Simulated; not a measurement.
## Magnetic state of GdNi from several starts

Does GdNi prefer parallel or opposed moments?

Program: an electronic-structure code. Level of theory: PBEsol with U = 6 eV on Gd f; plane-wave spin-polarised DFT, collinear, default PAW files, self-consistent single point. Results are calculated unless marked as measured.

Report form: the programs' logs are mostly left out.

### Step 1. Starting point

Symmetry: Cmcm, No. 63, orthorhombic system. The conventional cell has a = 3.778 Å, b = 10.365 Å, c = 4.221 Å, α = 90.00°, β = 90.00°, γ = 90.00°. Nearest to Gd lie 7 Ni at 2.90 to 2.99 Å. Nearest to Ni lie 2 Ni at 2.58 Å and 7 Gd at 2.90 to 2.99 Å. Farther neighbours are not listed.

### Step 2. Start 1: ferro ++++

The first start has every moment pointing the same way.

Contents of input.yaml:

```yaml
crystal:
  lattice:
    - [1.889, -5.1825, 0.0]
    - [1.889, 5.1825, 0.0]
    - [0.0, 0.0, 4.221]
  atoms:
    - { symbol: Gd, position: [0.86, 0.14, 0.25], spin: 7.0 }
    - { symbol: Gd, position: [0.14, 0.86, 0.75], spin: 7.0 }
    - { symbol: Ni, position: [0.572, 0.428, 0.25], spin: 1.0 }
    - { symbol: Ni, position: [0.428, 0.572, 0.75], spin: 1.0 }
magnetization:
  spin_polarized: true
kpoints:
  mp_grid: { grid: [10, 10, 8] }
hamiltonian:
  xc: pbesol
  hubbard: { sites: [{ species: Gd, l: f, u_eff: 6.0 }] }
scf:
  occupations: { method: fermi_dirac, width: 0.15 }
checkpoint:
  write: ground.run
  compress: false
  write_wavefunctions: false
  write_every: 100000
```

Launch:

```bash
$ dft run input.yaml --threads 2 --pin off --max-ram 5120MiB --backend cpu --events-out ev --progress --plain --runs-dir out
```

Wall time 1.7 min (2 threads of Arm Neoverse V2, shared host); peak memory 1.3 GiB; 3.3 min of CPU time.

Site moment by atom:

```
atom  site moment (μB)
 Gd1              7.12
 Gd2              7.12
 Ni3             -0.12
 Ni4             -0.12
```

The run ends ferromagnetic, with moments up to 7.12 μB; some typed moments fell under 0.15 μB.

### Step 3. Start 2: antiferro +−−+

Opposed moments come next; the k mesh has the same density, so that energies compare.

input.yaml, the sections that differ from step 2:

```yaml
crystal:
  lattice:
    - [1.889, -5.1825, 0.0]
    - [1.889, 5.1825, 0.0]
    - [0.0, 0.0, 4.221]
  atoms:
    - { symbol: Gd, position: [0.86, 0.14, 0.25], spin: 7.0 }
    - { symbol: Gd, position: [0.14, 0.86, 0.75], spin: -7.0 }
    - { symbol: Ni, position: [0.572, 0.428, 0.25], spin: -1.0 }
    - { symbol: Ni, position: [0.428, 0.572, 0.75], spin: 1.0 }
output:
  write_density: true
  write_potential: true
  elf: true
  volumetric_format: npy
# magnetization, kpoints, hamiltonian, scf, checkpoint: as in step 2
```

The job ended after 3.3 min (2 threads; peak memory 1.4 GiB; 6.4 min of CPU time).

Site moment by atom:

```
atom  site moment (μB)
 Gd1              7.07
 Gd2             -7.07
 Ni3              0.01
 Ni4             -0.01
```

The run ends antiferromagnetic, with moments up to 7.07 μB; some typed moments fell under 0.15 μB, 7.77 meV an atom above the first run in free energy.

Spin density in the bc plane of the conventional cell at fractional x = 0.000, with atoms of Gd and Ni within 0.2 Å of it.

Values in e/Å³, 6 rows by 16 columns, each cell a mean:
```
 0  0  0  0  0  0  0  0  0  0  0  0  0 -2 -2  0
 0  0  0  0  0  0  0  0  0  0  0  0  0 -8 -6  0
 0  0  0  0  0  0  0  0  0  0  0  0  0 -1 -1  0
 0  1  3  0  0  0  0  0  0  0  0  0  0  0  0  0
 0  3 10  1  0  0  0  0  0  0  0  0  0  0  0  0
 0  0  1  0  0  0  0  0  0  0  0  0  0  0  0  0
```
Columns run along b (10.4 Å), rows up along c (4.2 Å), edges of the conventional cell, whose origin can differ from the input's. Atoms in or near the plane, at fractional coordinates: Gd at (0.14, 0.25), Gd at (0.86, 0.75), Ni at (0.43, 0.25), Ni at (0.57, 0.75).

Valence density in the bc plane of the conventional cell at fractional x = 0.000, with atoms of Gd and Ni within 0.2 Å of it. It is the smooth field of the valence electrons, not physical close to the nuclei.

Values in e/Å³, 6 rows by 16 columns, each cell a mean:
```
 0  0  0  0  0  0  0  0  2  6  1  0  1  4  3  0
 0  0  0  0  0  0  0  0 10 29  2  0  2  9  8  1
 0  0  0  0  0  0  0  0  1  2  0  0  0  2  2  0
 0  2  5  1  0  0  4  4  0  0  0  0  0  0  0  0
 0  5 11  3  0  1 21 19  1  0  0  0  0  0  0  0
 0  1  3  1  0  0  2  2  0  0  0  0  0  0  0  0
```
Columns run along b (10.4 Å), rows up along c (4.2 Å), edges of the conventional cell, whose origin can differ from the input's. Atoms in or near the plane, at fractional coordinates: Gd at (0.14, 0.25), Gd at (0.86, 0.75), Ni at (0.43, 0.25), Ni at (0.57, 0.75).

ELF in the bc plane of the conventional cell at fractional x = 0.000, with atoms of Gd and Ni within 0.2 Å of it. It is the smooth field of the valence electrons, not physical close to the nuclei.

Values, 6 rows by 16 columns, each cell a mean:
```
0.16 0.17 0.16 0.16 0.26 0.35 0.35 0.29 0.23 0.29 0.28 0.29 0.37 0.72 0.68 0.25
0.20 0.31 0.29 0.29 0.23 0.20 0.29 0.25 0.35 0.52 0.26 0.24 0.56 0.61 0.70 0.43
0.14 0.16 0.19 0.14 0.27 0.40 0.33 0.28 0.22 0.25 0.31 0.31 0.28 0.63 0.57 0.19
0.17 0.61 0.74 0.50 0.24 0.31 0.27 0.26 0.25 0.35 0.35 0.30 0.17 0.15 0.17 0.18
0.27 0.75 0.54 0.68 0.24 0.25 0.45 0.44 0.23 0.31 0.21 0.21 0.28 0.29 0.31 0.26
0.14 0.48 0.65 0.38 0.25 0.35 0.25 0.23 0.26 0.32 0.39 0.33 0.14 0.18 0.17 0.14
```
Columns run along b (10.4 Å), rows up along c (4.2 Å), edges of the conventional cell, whose origin can differ from the input's. Atoms in or near the plane, at fractional coordinates: Gd at (0.14, 0.25), Gd at (0.86, 0.75), Ni at (0.43, 0.25), Ni at (0.57, 0.75).

### Step 4. Run 3 (antiferro q=(0,1/2,0) +−−+−++−)

Wavevectors q are in fractions of the reciprocal vectors of the first cell as typed.

This order needs a doubled cell of 8 atoms.

input.yaml, the sections that differ from step 3:

```yaml
crystal:
  lattice:
    - [1.889, -5.1825, 0.0]
    - [3.778, 10.365, 0.0]
    - [0.0, 0.0, 4.221]
  atoms:
    - { symbol: Gd, position: [0.86, 0.07, 0.25], spin: 7.0 }
    - { symbol: Gd, position: [0.86, 0.57, 0.25], spin: -7.0 }
    - { symbol: Gd, position: [0.14, 0.43, 0.75], spin: -7.0 }
    - { symbol: Gd, position: [0.14, 0.93, 0.75], spin: 7.0 }
    - { symbol: Ni, position: [0.572, 0.214, 0.25], spin: -1.0 }
    - { symbol: Ni, position: [0.572, 0.714, 0.25], spin: 1.0 }
    - { symbol: Ni, position: [0.428, 0.286, 0.75], spin: 1.0 }
    - { symbol: Ni, position: [0.428, 0.786, 0.75], spin: -1.0 }
kpoints:
  mp_grid: { grid: [10, 5, 8] }
# magnetization, hamiltonian, scf, checkpoint: as in step 3
# output: removed
```

Elapsed: 4.9 min, on 2 threads; peak memory 3.5 GiB.

Residual by cycle:

cycle, log10 residual and a bar from the least value:
```
        1        1.7 ##############################
        2        0.9 #########################
        3        1.1 ###########################
        4        0.4 ######################
        5       -0.8 ################
        6       -1.5 ############
        7       -2.3 #######
        8       -1.6 ###########
        9       -3.2 ##
       10       -3.6
```

The run was cut off at its time limit.

After 10 cycles the residual stands at 2.3e-4.

### Step 5. Order 4, typed as antiferro q=(0,0,1/2) +−+−+−−+

The cell is doubled to 8 atoms to hold this order.

input.yaml, the sections that differ from step 4:

```yaml
crystal:
  lattice:
    - [1.889, -5.1825, 0.0]
    - [1.889, 5.1825, 0.0]
    - [0.0, 0.0, 8.442]
  atoms:
    - { symbol: Gd, position: [0.86, 0.14, 0.125], spin: 7.0 }
    - { symbol: Gd, position: [0.86, 0.14, 0.625], spin: -7.0 }
    - { symbol: Gd, position: [0.14, 0.86, 0.375], spin: 7.0 }
    - { symbol: Gd, position: [0.14, 0.86, 0.875], spin: -7.0 }
    - { symbol: Ni, position: [0.572, 0.428, 0.125], spin: 1.0 }
    - { symbol: Ni, position: [0.572, 0.428, 0.625], spin: -1.0 }
    - { symbol: Ni, position: [0.428, 0.572, 0.375], spin: -1.0 }
    - { symbol: Ni, position: [0.428, 0.572, 0.875], spin: 1.0 }
kpoints:
  mp_grid: { grid: [10, 10, 4] }
# magnetization, hamiltonian, scf, checkpoint: as in step 4
```

Elapsed: 4.7 min, on 2 threads; peak memory 3.6 GiB.

Residual by cycle:

cycle, log10 residual and a bar from the least value:
```
        1        1.7 ##############################
        2        0.9 #########################
        3        1.2 ##########################
        4        0.4 ######################
        5       -0.6 ###############
        6        0.3 #####################
        7       -0.7 ###############
        8       -1.9 ########
        9       -3.1
```

The run was cut off at its time limit.

After 9 cycles the residual stands at 7.3e-4.

The program's message: “Error: SIGTERM received: cancelled by the caller after 9 completed SCF iterations”

### Step 6. Run 5 (antiferro q=(1/2,1/2,1/2) +−+−+−−+)

This order needs a doubled cell of 8 atoms.

input.yaml, the sections that differ from step 5:

```yaml
crystal:
  lattice:
    - [3.778, -10.365, 0.0]
    - [3.778, 0.0, 0.0]
    - [1.889, -5.1825, 4.221]
  atoms:
    - { symbol: Gd, position: [0.235, 0.14, 0.25], spin: 7.0 }
    - { symbol: Gd, position: [0.735, 0.14, 0.25], spin: -7.0 }
    - { symbol: Gd, position: [0.265, 0.86, 0.75], spin: 7.0 }
    - { symbol: Gd, position: [0.765, 0.86, 0.75], spin: -7.0 }
    - { symbol: Ni, position: [0.947, 0.428, 0.25], spin: 1.0 }
    - { symbol: Ni, position: [0.447, 0.428, 0.25], spin: -1.0 }
    - { symbol: Ni, position: [0.553, 0.572, 0.75], spin: -1.0 }
    - { symbol: Ni, position: [0.053, 0.572, 0.75], spin: 1.0 }
kpoints:
  mp_grid: { grid: [5, 10, 10] }
# magnetization, hamiltonian, scf, checkpoint: as in step 5
```

It took 4.8 min on 2 threads; peak memory 3.5 GiB.

Residual by cycle:

cycle, log10 residual and a bar from the least value:
```
        1        1.7 ##############################
        2        0.9 #####################
        3        1.2 ########################
        4        0.4 #################
        5       -0.7 ######
        6       -1.3
```

The run was cut off at its time limit.

After 6 cycles the residual stands at 0.048.

The program's message: “Error: SIGTERM received: cancelled by the caller after 6 completed SCF iterations”

### Step 7. The states side by side

Lowest of the starts tried; no proof of the ground state; magnetic atoms are those with over 0.25 μB in the lowest state with moments; «order kept» is no where a typed moment turned over or fell under 0.15 μB. Ranking, by row:

```
   typed order        final state  order kept  energy over the lowest (meV an atom)  energy (meV a magnetic atom)  largest moment (μB)  net moment (μB a cell)  atoms
    ferro ++++      ferromagnetic          no                                     0                             0                 7.12                   14.62      4
antiferro +--+  antiferromagnetic          no                                 7.774                         15.55                7.071                       0      4
```

### Step 8. Outcome

```yaml
lowest_state_found: ferromagnetic (typed ferro ++++)
largest_site_moment_in_that_state: 7.12 μB
net_moment_a_cell_in_that_state: 14.6 μB
next_state: antiferromagnetic, 15.5 meV a magnetic atom higher
```

What this shows: Of the runs that finished, the ferromagnetic state from the start «ferro ++++» lies lowest, with moments up to 7.12 μB, 16 meV a magnetic atom below the next, an antiferromagnetic state. Not in the ranking, since the run did not finish: «antiferro q=(0,1/2,0) +−−+−++−», «antiferro q=(0,0,1/2) +−+−+−−+» and «antiferro q=(1/2,1/2,1/2) +−+−+−−+».

What this leaves open: Only free energies at a smearing of 0.15 eV are compared; with states at the Fermi level the differences shift at zero width. Only 2 distinct collinear end states were compared; further patterns, canted and longer-period orders are not in the ranking. The cell is a database entry; whether it is the phase that this substance takes at low temperature was not checked, so the results belong to this structure alone. The 4f shell is half filled, so it carries no orbital moment to first order.

[Logs and program files are shortened in this print: banners, set-up blocks, solver, clock and traceback lines can be left out without a mark of their own.]

[Logs are printed without paths, hosts, clocks, repeated set-up lines and the standing remarks that a program may print on its own settings, such as how far it seeks lower states.]

[Hosts, paths, dates, database ids (printed as entryN), source tags and the programs' standing remarks are cut or masked in the printed files.]

[Where a cell is said to come from a database of computed structures, the database is the Materials Project.]
